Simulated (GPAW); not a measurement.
# Collinear magnetic orders of CeCoSi with GPAW, part 2 of 2

A self-consistent run ends on one state, which hangs on the start. Several orders of CeCoSi are started in GPAW and their energies compared.

GPAW 26.7.0; PBE with U = 6 eV on Ce f; plane waves with GPAW's PAW setups, scalar-relativistic.

So far. Step 2 (Start 1: ferro ++++): After 29 cycles the largest moment stands at 0.949 μB.

## 3. Start 2: antiferro +-+-

Reversing part of the moments tests the sign of the couplings between them.

order2.py

```python
import json
import numpy as np
from ase import Atoms
from ase.parallel import paropen, parprint
from gpaw import GPAW

atoms = Atoms(['Ce', 'Ce', 'Co', 'Co', 'Si', 'Si'],
    cell=[[4.0243324, 0.0, 0.0],
         [0.0, 4.0243324, 0.0],
         [0.0, 0.0, 6.84343153]],
    scaled_positions=[[0.0, 0.5, 0.31676804],
         [0.5, 0.0, 0.68323196],
         [0.0, 0.0, 0.0],
         [0.5, 0.5, 0.0],
         [0.0, 0.5, 0.83063469],
         [0.5, 0.0, 0.16936531]],
    pbc=True,
    magmoms=[1.0, -1.0, 2.0, -2.0, 0.0, 0.0])
atoms.calc = GPAW(mode={'name': 'pw', 'ecut': 700},
    xc='PBE',
    kpts={'size': (10, 10, 6), 'gamma': True},
    occupations={'name': 'fermi-dirac', 'width': 0.1},
    convergence={'density': 1e-05, 'energy': 1e-05},
    maxiter=200,
    setups={'Ce': ':f,6.0'},
    txt='order2.txt')
e = atoms.get_potential_energy(force_consistent=True)
res = {'free_energy': e, 'energy_sigma0': atoms.get_potential_energy(), 'fermi_energy': atoms.calc.get_fermi_level()}
res['moments'] = atoms.get_magnetic_moments().tolist()
res['total'] = atoms.get_magnetic_moment()
parprint('site moments (muB):', np.round(res['moments'], 3))
parprint(f"total moment: {res['total']:.3f} muB")
parprint(f'free energy: {e:.6f} eV')
atoms.calc.write('order2.gpw')
with paropen('results.json', 'w') as f:
    json.dump(res, f)
```

The run is started by

```bash
OMP_NUM_THREADS=1 mpirun -n 4 gpaw python order2.py > order2.log
```

Numbers of over 12 decimals in the logs are rounded to 6 here.

Output:

```text
site moments (muB): [ 0.955 -0.955 -0.     0.     0.004 -0.004]
total moment: -0.000 muB
free energy: -40.885639 eV

--- order2.txt ---
Input parameters:
  mode=PW(ecut=700),
  convergence={'density': 1e-05, 'energy': 1e-05},
  kpts=MonkhorstPack(size=(10, 10, 6), gamma=True),
  maxiter=200,
  occupations=Occupations(name='fermi-dirac', width=0.1),
  setups={'Ce': ':f,6.0'},
  xc=XC(name='PBE')

Diagonalizing LCAO Hamiltonian
Converting LCAO to pw mode
   .---------.
  /|         |
 *Si         |
 | |         |
 | |         |
 | |  Ce     |
 |Ce         |
 | |         |
 | .---------.
 |/   Sio   /
 Co--------*

Atoms  # Å, Bohr magnetons
|   | symbol |        x |        y |        z |    initial magnetic moments |
|---|--------|----------|----------|----------|-----------------------------|
| 0 |     Ce | 0.000000 | 2.012166 | 2.167780 | ( 0.0000,  0.0000,  1.0000) |
| 1 |     Ce | 2.012166 | 0.000000 | 4.675651 | ( 0.0000,  0.0000, -1.0000) |
| 2 |     Co | 0.000000 | 0.000000 | 0.000000 | ( 0.0000,  0.0000,  2.0000) |
| 3 |     Co | 2.012166 | 2.012166 | 0.000000 | ( 0.0000,  0.0000, -2.0000) |
| 4 |     Si | 0.000000 | 2.012166 | 5.684392 | ( 0.0000,  0.0000,  0.0000) |
| 5 |     Si | 2.012166 | 0.000000 | 1.159040 | ( 0.0000,  0.0000,  0.0000) |

Unit cell  # Å
| periodic |        x |        y |        z |  lengths |    angles |
|----------|----------|----------|----------|----------|-----------|
|      yes | 4.024332 | 0.000000 | 0.000000 | 4.024332 | 90.000000 |
|      yes | 0.000000 | 4.024332 | 0.000000 | 4.024332 | 90.000000 |
|      yes | 0.000000 | 0.000000 | 6.843432 | 6.843432 | 90.000000 |

Number of symmetries: 4

BZ-sampling:
  Number of BZ points: 600
  Number of IBZ points: 144

  Monkhorst-Pack size: [10, 10, 6]
  Monkhorst-Pack shift: [0.05, 0.05, 0.083333]

Plane wave coefficients: 4694
Cutoff: 700.0 eV

Spin-components: 2 (collinear spins)
Bands:           34
Projectors:      38
Spin-degeneracy: 1
Datatype:        complex128

Parallelization:
  kpt:    4
  domain: 1
  band:   1

Density:
  Valence electrons: 50.0
  Components: 2
  Grid points: [25 25 42]
  Charge: 0.0  # |e|

Potential:
  Grid points: [25 25 42]

[... setups left out ...]
Reference energy: -573786.753641  # eV

eigensolver:
  PPCG
  Converge bands: occupied
  niter=2

density mixing:
  MSR1-Mixer
  Pratt-step length: 0.05
  Maximum mixing coefficient: 0.75
  Old densities: 10
  SVD Regularization: 0.005
  Good broyden scale: 1.0
  Trust region scale: 1.0
  Backstep threshold: 4.0
  History deletion threshold: 6.0
  Fourier metric: weight=20.0, sigma=0.015

occupation numbers:
  Fermi-Dirac:
    width: 0.1000  # eV

poisson solver:
  ecut: 5600.0  # eV

xc functional:
  name: PBE with 2 nearest neighbor stencil

convergence criteria:
- Maximum integral of absolute [dens]ity change: 1e-05 electrons / valence electron
- Maximum [total energy] change in last 3 cyles: 1e-05 eV / valence electron
- Maximum integral of absolute [eigenst]ate change: 4e-08 eV^2 / valence electron
maximum number of iterations: 200

SCF iterations
|iter     |      energy | eigst |  dens |  magmom |
|---------|-------------|-------|-------|---------|
|iter:   1|  -38.846358 | +0.74 |       |  +0.0000|
|iter:   2|  -38.218247 | -0.38 | -0.82 |  +0.0000|
|iter:   3|  -39.414597 | -0.46 | -0.87 |  +0.0000|
|iter:   4|  -38.541954 | -0.59 | -0.77 |  +0.0000|
|iter:   5|  -38.098918 | -1.05 | -0.97 |  +0.0001|
|iter:   6|  -38.483322 | -0.90 | -1.20 |  -0.0002|
|iter:   7|  -38.582618 | -0.98 | -1.19 |  +0.0059|
|iter:   8|  -38.942322 | -0.95 | -1.56 |  -0.0469|
|iter:   9|  -38.713236 | -1.19 | -1.19 |  +0.0087|
|iter:  10|  -39.078595 | -1.46 | -1.44 |  -0.0176|
[... 22 iterations left out ...]
|iter:  33|  -40.810100 | -4.71 | -3.51 |  -0.0153|
|iter:  34|  -40.810069c| -5.07 | -3.74 |  -0.0060|
|iter:  35|  -40.810064c| -5.41 | -4.03 |  +0.0005|
|iter:  36|  -40.810065c| -5.90 | -4.39 |  +0.0008|
|iter:  37|  -40.810066c| -6.04 | -4.64 |  -0.0014|
|iter:  38|  -40.810065c| -6.58 | -4.42 |  +0.0003|
|iter:  39|  -40.810065c| -6.09 | -4.68 |  -0.0005|
|iter:  40|  -40.810065c| -6.66 | -4.68 |  -0.0003|
|iter:  41|  -40.810066c| -7.10 | -4.93 |  +0.0001|
|iter:  42|  -40.810066c| -8.11c| -5.30c|  -0.0000|

Converged in 42 steps
Energy contributions relative to reference atoms: (reference = -573786.753641)

Energy contributions:
  Kinetic:          58.803459
  Coulomb:         -44.975884
  Zero:             -0.649643
  External:          0.000000
  Xc:              -53.912425
  Entropy:          -0.151146
  Spinorbit:         0.000000
  ----------------------------
  Free energy:     -40.885639
  Extrapolated:    -40.810066

dipole moment: (-45.204779, -45.204779, -36.872949)  # |e|*Ang

Total magnetic moment: (0.000000, 0.000000, -0.000007)

Local magnetic moments
|        x |        y |         z |
|----------|----------|-----------|
| 0.000000 | 0.000000 |  0.954586 |  # Ce   0
| 0.000000 | 0.000000 | -0.954589 |  # Ce   1
| 0.000000 | 0.000000 | -0.000017 |  # Co   2
| 0.000000 | 0.000000 |  0.000007 |  # Co   3
| 0.000000 | 0.000000 |  0.004040 |  # Si   4
| 0.000000 | 0.000000 | -0.004037 |  # Si   5

Fermi level: 10.791
Eigenvalues  # (at kpt = [0.000, 0.000, 0.000])
| band index |      eig [eV] | occ [0-1] |      eig [eV] | occ [0-1] |
|------------|---------------|-----------|---------------|-----------|
|          0 |       -23.576 |     1.000 |       -23.576 |     1.000 |
|        ... |               |           |               |           |
|         17 |         8.530 |     1.000 |         8.530 |     1.000 |
|         18 |         8.735 |     1.000 |         8.735 |     1.000 |
|         19 |         9.763 |     1.000 |         9.763 |     1.000 |
|         20 |         9.763 |     1.000 |         9.763 |     1.000 |
|         21 |         9.827 |     1.000 |         9.827 |     1.000 |
|         22 |        10.143 |     0.998 |        10.143 |     0.998 |
|         23 |        10.450 |     0.968 |        10.450 |     0.968 |
|         24 |        10.741 |     0.623 |        10.741 |     0.623 |
|         25 |        11.078 |     0.053 |        11.078 |     0.053 |
|         26 |        11.154 |     0.026 |        11.154 |     0.026 |
|         27 |        12.816 |     0.000 |        12.816 |     0.000 |
|         28 |        13.119 |     0.000 |        13.119 |     0.000 |
|         29 |        13.119 |     0.000 |        13.119 |     0.000 |
|         30 |        13.291 |     0.000 |        13.291 |     0.000 |
|         31 |        13.291 |     0.000 |        13.291 |     0.000 |
|         32 |        13.599 |     0.000 |        13.614 |     0.000 |
|         33 |        14.702 |     0.000 |        14.702 |     0.000 |

No gap
No difference between direct/indirect transitions
```

Wall time 11 min (4 MPI ranks of Arm Neoverse V2, shared host); peak memory 2 GiB; 44 min of CPU time.

Spin moment in the augmentation sphere by atom:

```tsv
atom	spin moment in the augmentation sphere (μB)
Ce1	0.955
Ce2	-0.955
Co3	0.000
Co4	0.000
Si5	0.004
Si6	-0.004
```

Read from the output:

```
magnetization : 0 μB
final state   : antiferromagnetic
```

The moments seeded on 2 Co atoms fell under 0.15 μB.

It lies 2.37 meV a seeded atom over the first start, and its largest moment is 0.955 μB against 0.949 μB.

## 4. Start 3: no spin polarisation

This run holds no moments, which gives a state to set the others against.

nospin.py is the script of step 3 with these lines changed:

```diff
@@ -16,4 +16,3 @@
          [0.5, 0.0, 0.16936531]],
-    pbc=True,
-    magmoms=[1.0, -1.0, 2.0, -2.0, 0.0, 0.0])
+    pbc=True)
 atoms.calc = GPAW(mode={'name': 'pw', 'ecut': 700},
@@ -25,11 +24,7 @@
     setups={'Ce': ':f,6.0'},
-    txt='order2.txt')
+    txt='nospin.txt')
 e = atoms.get_potential_energy(force_consistent=True)
 res = {'free_energy': e, 'energy_sigma0': atoms.get_potential_energy(), 'fermi_energy': atoms.calc.get_fermi_level()}
-res['moments'] = atoms.get_magnetic_moments().tolist()
-res['total'] = atoms.get_magnetic_moment()
-parprint('site moments (muB):', np.round(res['moments'], 3))
-parprint(f"total moment: {res['total']:.3f} muB")
 parprint(f'free energy: {e:.6f} eV')
-atoms.calc.write('order2.gpw')
+atoms.calc.write('nospin.gpw')
 with paropen('results.json', 'w') as f:
```

The run is started by

```bash
OMP_NUM_THREADS=1 mpirun -n 4 gpaw python nospin.py > nospin.log
```

Output:

```text
free energy: -38.755379 eV

--- nospin.txt ---
Input parameters:
  mode=PW(ecut=700),
  convergence={'density': 1e-05, 'energy': 1e-05},
  kpts=MonkhorstPack(size=(10, 10, 6), gamma=True),
  maxiter=200,
  occupations=Occupations(name='fermi-dirac', width=0.1),
  setups={'Ce': ':f,6.0'},
  xc=XC(name='PBE')

Diagonalizing LCAO Hamiltonian
Converting LCAO to pw mode
   .---------.
  /|         |
 *Si         |
[...]
|          0 |       -24.889 |     2.000 |
|        ... |               |           |
|         18 |         9.669 |     2.000 |
|         19 |         9.669 |     2.000 |
|         20 |         9.863 |     2.000 |
|         21 |        10.065 |     1.999 |
[...]
|         30 |        11.968 |     0.000 |
|         31 |        11.997 |     0.000 |
|         32 |        12.143 |     0.000 |
|         33 |        12.569 |     0.000 |

No gap
No difference between direct/indirect transitions

[key lines of the parts left out:]
Free energy:     -38.755379
Converged in 50 steps
dipole moment: (-45.962861, -45.962861, -36.887600)  # |e|*Ang
Fermi level: 10.847
```

Elapsed: 3.7 min, on 4 MPI ranks; peak memory 1.2 GiB.

Numbers from this step:

```
final state : non-magnetic (no spin polarisation)
```

It lies 535 meV a seeded atom over the first start.

## 5. Ranking

These are free energies at a smearing of 0.1 eV, so its entropy term is in the differences. They are divided by the number of seeded atoms, so that cells of unlike size compare.

Orders:

```tsv
start	final state	typed order kept	energy over the lowest (meV a seeded atom)	largest site moment (μB)	net moment (μB a primitive cell)	mesh matched	CPU time (s)
ferro ++++	ferromagnetic	yes	0	0.9488	2.727	yes	1274
antiferro +-+-	antiferromagnetic	no	2.374	0.9546	0	yes	2627
no spin polarisation	non-magnetic	-	534.9	0	0	yes	894.4
```

## 6. Results

| Property | Result |
| --- | --- |
| lowest state found | ferromagnetic (typed ferro ++++) |
| largest site moment | 0.949 μB |
| next state | antiferromagnetic, 2.37 meV a seeded atom higher |
| run without spin seeds, over the lowest | 535 meV a seeded atom |

The lowest state found is ferromagnetic, reached from the start ferro ++++, with moments up to 0.949 μB. The two lowest states lie so close that the mesh, the functional or spin–orbit coupling could swap them. Under a U a spinless open shell is left with part-filled orbitals, which the U penalises, so its energy is no clean measure of what the moments gain. 1 start left the typed pattern (a sign turned or a seeded moment died), so such an energy belongs to the state reached, not the one typed. Only 3 starts are shown; other collinear patterns, canted and longer-period orders are not. Open f shells have many stationary orbital fillings, so the state need not be the lowest, and spin-only moments miss the orbital part.

[Logs and program files are shortened in this print: banners, set-up blocks, solver, clock and traceback lines can be left out without a mark of their own.]

[Logs are printed without paths, hosts, clocks, repeated set-up lines and the standing remarks that a program may print on its own settings, such as how far it seeks lower states.]

[Hosts, paths, dates, database ids (printed as entryN), source tags and the programs' standing remarks are cut or masked in the printed files.]

[Where a cell is said to come from a database of computed structures, the database is the Materials Project.]
